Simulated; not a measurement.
## SrCo2As2: parallel and opposed starts

A self-consistent run ends on one state, which hangs on the start. Several orders of SrCo2As2 are therefore started and their energies compared.

Main program and level: unnamed code; PBE; plane-wave spin-polarised DFT, collinear, PAW, self-consistent single point; PAW set soft_1.

Report form: the programs' logs are mostly left out.

In doubt: warnings of the run leave room for a lower electronic state (step 5), so energies may not be the lowest and differences between runs may mislead.

### 1. The starting structure

The structure is tetragonal, space group I4/mmm (No. 139). The conventional cell has a = 3.982 Å, b = 3.982 Å, c = 11.449 Å, α = 90.00°, β = 90.00°, γ = 90.00°. Sr has 8 As at 3.29 Å and 8 Co at 3.49 Å nearest. Nearest to Co lie 4 As at 2.30 Å and 4 Co at 2.82 Å and 4 Sr at 3.49 Å. Nearest to As lie 4 Co at 2.30 Å and 4 Sr at 3.29 Å. Farther neighbours are not listed.

### 2. Start 1: ferro ++

The first start has every moment pointing the same way.

Input file input.yaml:

```yaml
crystal:
  lattice:
    - [-1.9907572976, 1.9907572976, 5.7243631815]
    - [1.9907572976, -1.9907572976, 5.7243631815]
    - [1.9907572976, 1.9907572976, -5.7243631815]
  atoms:
    - { symbol: Sr, position: [0.0, 0.0, 0.0] }
    - { symbol: Co, position: [0.75, 0.25, 0.5], spin: 2.0 }
    - { symbol: Co, position: [0.25, 0.75, 0.5], spin: 2.0 }
    - { symbol: As, position: [0.35135471, 0.35135471, 0.0] }
    - { symbol: As, position: [0.64864529, 0.64864529, 0.0] }
magnetization:
  spin_polarized: true
kpoints:
  mp_grid: { grid: [12, 12, 12] }
hamiltonian:
  xc: pbe
  pseudopotentials: { kind: paw, paw: { folder: soft_1 } }
scf:
  occupations: { method: fermi_dirac, width: 0.05 }
  lower_state_search: "off"
checkpoint:
  write: ground.run
  compress: false
  write_wavefunctions: false
  write_every: 100000
```

Run with:

```
$ dft run input.yaml --threads 4 --pin off --max-ram 8192MiB --backend cpu --events-out ev --progress --plain --runs-dir out
```

Elapsed: 21 s, on 4 threads of AMD EPYC 9R14 (Zen 4), shared host; peak memory 1.1 GiB; 80 s of CPU time.

Site moment by atom:

```csv
atom,site moment (μB)
Sr1,0.011
Co2,0.552
Co3,0.552
As4,0.001
As5,0.001
```

The run ends ferromagnetic, with moments up to 0.552 μB.

### 3. Run 2 (antiferro q=(0,0,1/2) +−+−)

Wavevectors q are in fractions of the reciprocal vectors of the first cell as typed.

Opposed moments come next; the k mesh has the same density, so that energies compare.

This order needs a doubled cell of 10 atoms.

input.yaml, the sections that differ from step 2:

```yaml
crystal:
  lattice:
    - [-1.9907572976, 1.9907572976, 5.7243631815]
    - [1.9907572976, -1.9907572976, 5.7243631815]
    - [3.9815145952, 3.9815145952, -11.448726363]
  atoms:
    - { symbol: Sr, position: [0.0, 0.0, 0.0] }
    - { symbol: Sr, position: [0.0, 0.0, 0.5] }
    - { symbol: Co, position: [0.75, 0.25, 0.25], spin: 2.0 }
    - { symbol: Co, position: [0.75, 0.25, 0.75], spin: -2.0 }
    - { symbol: Co, position: [0.25, 0.75, 0.25], spin: 2.0 }
    - { symbol: Co, position: [0.25, 0.75, 0.75], spin: -2.0 }
    - { symbol: As, position: [0.35135471, 0.35135471, 0.0] }
    - { symbol: As, position: [0.35135471, 0.35135471, 0.5] }
    - { symbol: As, position: [0.64864529, 0.64864529, 0.0] }
    - { symbol: As, position: [0.64864529, 0.64864529, 0.5] }
kpoints:
  mp_grid: { grid: [12, 12, 6] }
output:
  write_density: true
  write_potential: true
  elf: true
  volumetric_format: npy
# magnetization, hamiltonian, scf, checkpoint: as in step 2
```

Wall time 52 s (4 threads); peak memory 2.8 GiB; 3.4 min of CPU time.

Site moment by atom:

```csv
atom,site moment (μB)
Sr1,0.000
Sr2,0.000
Co3,0.474
Co4,-0.474
Co5,0.474
Co6,-0.474
As7,0.000
As8,0.000
As9,0.000
As10,0.000
```

The run ends antiferromagnetic, with moments up to 0.474 μB, 9.02 meV an atom above the first run in free energy.

### 4. Order 3, typed as antiferro q=(1/2,1/2,1/2) +−−+

A self-consistent run from these starting moments shows which magnetic state they lead to.

The cell is doubled to 10 atoms to hold this order.

This run holds the same structure in another cell (a 6.379 → 12.758 Å, b 6.379 → 11.449 Å, c 12.758 → 3.982 Å, α 143.6 → 90.0°, β 143.6 → 71.8°, γ 52.4 → 26.2°).

input.yaml, the sections that differ from step 3:

```yaml
crystal:
  lattice:
    - [-3.9815145952, 3.9815145952, 11.448726363]
    - [0.0, 0.0, 11.448726363]
    - [0.0, 3.9815145952, 0.0]
  atoms:
    - { symbol: Sr, position: [0.0, 0.0, 0.0] }
    - { symbol: Sr, position: [0.5, 0.0, 0.0] }
    - { symbol: Co, position: [0.0, 0.25, 0.5], spin: 2.0 }
    - { symbol: Co, position: [0.5, 0.25, 0.5], spin: -2.0 }
    - { symbol: Co, position: [0.5, 0.75, 0.5], spin: -2.0 }
    - { symbol: Co, position: [0.0, 0.75, 0.5], spin: 2.0 }
    - { symbol: As, position: [0.0, 0.35135471, 0.0] }
    - { symbol: As, position: [0.5, 0.35135471, 0.0] }
    - { symbol: As, position: [0.0, 0.64864529, 0.0] }
    - { symbol: As, position: [0.5, 0.64864529, 0.0] }
kpoints:
  mp_grid: { grid: [6, 12, 12] }
# magnetization, hamiltonian, scf, checkpoint: as in step 3
# output: removed
```

Elapsed: 39 s, on 4 threads; peak memory 2.2 GiB.

The site moment vanishes on all atoms.

The run ends non-magnetic by the rule used here (no moment over 0.15 μB; the largest is 0.000), 14.1 meV an atom above the first run in free energy.

### 5. Order 4, typed as antiferro +−

The density is converged from the given moments; the state reached depends on that start.

input.yaml, the sections that differ from step 4:

```yaml
crystal:
  lattice:
    - [-1.9907572976, 1.9907572976, 5.7243631815]
    - [1.9907572976, -1.9907572976, 5.7243631815]
    - [1.9907572976, 1.9907572976, -5.7243631815]
  atoms:
    - { symbol: Sr, position: [0.0, 0.0, 0.0] }
    - { symbol: Co, position: [0.75, 0.25, 0.5], spin: 2.0 }
    - { symbol: Co, position: [0.25, 0.75, 0.5], spin: -2.0 }
    - { symbol: As, position: [0.35135471, 0.35135471, 0.0] }
    - { symbol: As, position: [0.64864529, 0.64864529, 0.0] }
kpoints:
  mp_grid: { grid: [12, 12, 12] }
# magnetization, hamiltonian, scf, checkpoint: as in step 4
```

Wall time 48 s (4 threads); peak memory 1.1 GiB.

The run ends non-magnetic by the rule used here (no moment over 0.15 μB; the largest is 0.000), 14.1 meV an atom above the first run in free energy.

### 6. Run 5 (antiferro q=(0,1/2,0) +−+−)

The cell is doubled to 10 atoms to hold this order.

input.yaml, the sections that differ from step 5:

```yaml
crystal:
  lattice:
    - [-1.9907572976, 1.9907572976, 5.7243631815]
    - [3.9815145952, -3.9815145952, 11.448726363]
    - [1.9907572976, 1.9907572976, -5.7243631815]
  atoms:
    - { symbol: Sr, position: [0.0, 0.0, 0.0] }
    - { symbol: Sr, position: [0.0, 0.5, 0.0] }
    - { symbol: Co, position: [0.75, 0.125, 0.5], spin: 2.0 }
    - { symbol: Co, position: [0.75, 0.625, 0.5], spin: -2.0 }
    - { symbol: Co, position: [0.25, 0.375, 0.5], spin: 2.0 }
    - { symbol: Co, position: [0.25, 0.875, 0.5], spin: -2.0 }
    - { symbol: As, position: [0.35135471, 0.175677355, 0.0] }
    - { symbol: As, position: [0.35135471, 0.675677355, 0.0] }
    - { symbol: As, position: [0.64864529, 0.324322645, 0.0] }
    - { symbol: As, position: [0.64864529, 0.824322645, 0.0] }
kpoints:
  mp_grid: { grid: [12, 6, 12] }
# magnetization, hamiltonian, scf, checkpoint: as in step 5
```

Elapsed: 87 s, on 4 threads; peak memory 4 GiB; 5.7 min of CPU time.

The run ends antiferromagnetic, with moments up to 0.184 μB, 14.0 meV an atom above the first run in free energy.

### 7. Start 6: antiferro q=(0,0,1/2) +−−+

The cell is doubled to 10 atoms to hold this order.

input.yaml, the sections that differ from step 6:

```yaml
crystal:
  lattice:
    - [-1.9907572976, 1.9907572976, 5.7243631815]
    - [1.9907572976, -1.9907572976, 5.7243631815]
    - [3.9815145952, 3.9815145952, -11.448726363]
  atoms:
    - { symbol: Sr, position: [0.0, 0.0, 0.0] }
    - { symbol: Sr, position: [0.0, 0.0, 0.5] }
    - { symbol: Co, position: [0.75, 0.25, 0.25], spin: 2.0 }
    - { symbol: Co, position: [0.75, 0.25, 0.75], spin: -2.0 }
    - { symbol: Co, position: [0.25, 0.75, 0.25], spin: -2.0 }
    - { symbol: Co, position: [0.25, 0.75, 0.75], spin: 2.0 }
    - { symbol: As, position: [0.35135471, 0.35135471, 0.0] }
    - { symbol: As, position: [0.35135471, 0.35135471, 0.5] }
    - { symbol: As, position: [0.64864529, 0.64864529, 0.0] }
    - { symbol: As, position: [0.64864529, 0.64864529, 0.5] }
kpoints:
  mp_grid: { grid: [12, 12, 6] }
# magnetization, hamiltonian, scf, checkpoint: as in step 6
```

Run time: 48 s. Hardware: 4 threads; peak memory 2.8 GiB.

The run ends antiferromagnetic, with moments up to 0.479 μB, 8.95 meV an atom above the first run in free energy.

### 8. Ranking

Lowest of the starts tried; no proof of the ground state; «order kept» is no where a typed moment turned over or fell under 0.15 μB. Ranking, by row:

```csv
typed order,final state,order kept,energy over the lowest (meV an atom),energy (meV a magnetic atom),largest moment (μB),net moment (μB a cell),atoms
ferro ++,ferromagnetic,yes,0,0,0.552,1.13,5
"antiferro q=(0,0,1/2) +--+",antiferromagnetic,yes,8.955,22.39,0.479,0,10
"antiferro q=(0,0,1/2) +-+-",antiferromagnetic,yes,9.019,22.55,0.474,0,10
"antiferro q=(0,1/2,0) +-+-",antiferromagnetic,yes,13.97,34.92,0.184,0,10
"antiferro q=(1/2,1/2,1/2) +--+",non-magnetic,no,14.08,35.19,0,0,10
antiferro +-,non-magnetic,no,14.08,35.2,0,0,5
```

### 9. What came out

| Property | Result |
| --- | --- |
| lowest state found | ferromagnetic (typed ferro ++) |
| largest site moment in that state | 0.552 μB |
| net moment a cell in that state | 1.13 μB |
| next state | antiferromagnetic, 22.4 meV a magnetic atom higher |

In words: Of the runs that finished, the ferromagnetic state from the start «ferro ++» lies lowest, with moments up to 0.552 μB, 22 meV a magnetic atom below the next, an antiferromagnetic state. 2 of 6 starts lost or turned typed moments, so their energies belong to the state reached, not the one typed.

Caveats: Only free energies at a smearing of 0.05 eV are compared; with states at the Fermi level the differences shift at zero width. Only 5 distinct collinear end states were compared; further patterns, canted and longer-period orders are not in the ranking. The cell is a computed entry of a database, at its computed volume; whether it is the phase that this substance takes at low temperature was not checked, so the results belong to this structure alone. The program's own search for lower states was off in the run that this rests on.

[Logs and program files are shortened in this print: banners, set-up blocks, solver, clock and traceback lines can be left out without a mark of their own.]

[Logs are printed without paths, hosts, clocks, repeated set-up lines and the standing remarks that a program may print on its own settings, such as how far it seeks lower states.]

[Hosts, paths, dates, database ids (printed as entryN), source tags and the programs' standing remarks are cut or masked in the printed files.]

[Where a cell is said to come from a database of computed structures, the database is the Materials Project.]
